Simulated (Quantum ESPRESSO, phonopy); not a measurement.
## SrO: free energy at 300 K against volume, fitted and tested on a withheld row

The database entry behind the starting cell differs from later determinations by our own check (about 0.5 % short), so it need not match the best structure at ambient conditions.

System: SrO, 1 Sr and 1 O in the cell, space group Fm-3m. From the study “SrO (Fm-3m): phonons against volume”.

Method: DFT LDA, scalar-relativistic, plane waves, GBRV ultrasoft pseudopotentials (Quantum ESPRESSO 7.5). Settings shared by all rows: cutoff 45 Ry. The q-mesh is coarse, and the expansion can converge slowly with it.

The table, with one value held back:

| volume (Å³/atom) | free energy at 300 K (meV/atom) |
| --- | --- |
| 15.76 | 10.56 |
| 16.004 | 4.60 |
| 16.248 | ? |
| 16.492 | 0.18 |
| 16.735 | 1.32 |
| 17.06 | 5.90 |

**Question.** Choose a law, fit it, and give the withheld free energy at 300 K (volume = 16.248 Å³/atom).

**Law.** Energy against volume follows the Birch–Murnaghan form, which is a polynomial in the Eulerian strain: second order (which fixes B′ at 4), a parabola in t = (V/16.492)^(−2/3) − 1. In symbols, E = c0 + c1 t + c2 t², with free energy at 300 K in meV/atom.

**Fit.** Least squares on 5 rows gives c0 = 0.17949, c1 = -6.7936 and c2 = 11199.

| volume (Å³/atom) | t | computed | fit | computed − fit |
| --- | --- | --- | --- | --- |
| 15.76 | 0.03073 | 10.56 | 10.546 | 0.014 |
| 16.004 | 0.020226 | 4.60 | 4.624 | -0.024 |
| 16.492 | 0 | 0.18 | 0.179 | 0.001 |
| 16.735 | -0.0097039 | 1.32 | 1.300 | 0.020 |
| 17.06 | -0.022321 | 5.90 | 5.911 | -0.011 |

The slope vanishes at t = 3.03e-4, so the minimum lies at V = 16.492 × (1 + t)^(−3/2) = 16.48 Å³/atom. There B = V d²E/dV² = (4/9)(1 + t)² (d²E/dt²) / V = 96.8 GPa.

**Prediction.** At volume = 16.248 Å³/atom, t = 0.0099866, so the law predicts 1.229 meV/atom. The computed value is 1.18 meV/atom, 0.049 below the prediction. The row lies between fitted rows, so this is an interpolation. The miss is 3 times the rms residual of the fit, 0.016.

Measured cost of this study's runs, whether or not they are used above (LDA, SrO, cutoff 45 Ry), on shared hosts:

| program | run | atoms | k-mesh | supercell | hardware | runs | wall time |
| --- | --- | --- | --- | --- | --- | --- | --- |
| Quantum ESPRESSO's pw.x | SCF | 2 | 6×6×6 | – | 8 MPI ranks of Arm Neoverse V1 | 1 | 1.8 s |
| Quantum ESPRESSO's pw.x | cell relaxation | 2 | 8×8×8 | – | 8 MPI ranks of Arm Neoverse V1 | 1 | 10 s |
| Quantum ESPRESSO's pw.x | SCF | 2 | 8×8×8 | – | 8 MPI ranks of Arm Neoverse V1 | 6 | 2.9 to 4 s each |
| Quantum ESPRESSO's ph.x | phonons by linear response | 2 | 8×8×8 | – | 8 MPI ranks of Arm Neoverse V1 | 6 | 28 to 30 s each |
| Quantum ESPRESSO's pw.x | SCF | 16 in the unit cell | 3×3×3 | 2×2×2 | 4 MPI ranks of Arm Neoverse V1 | 7 | 69 to 76 s each |

Each time is that of one step. Some steps read the files of earlier runs, which need not all be listed here.

[Hosts, paths, dates, database ids (printed as entryN), source tags and the programs' standing remarks are cut or masked in the printed files.]

[A step with changed settings may run another functional than the one named; its input shows which.]
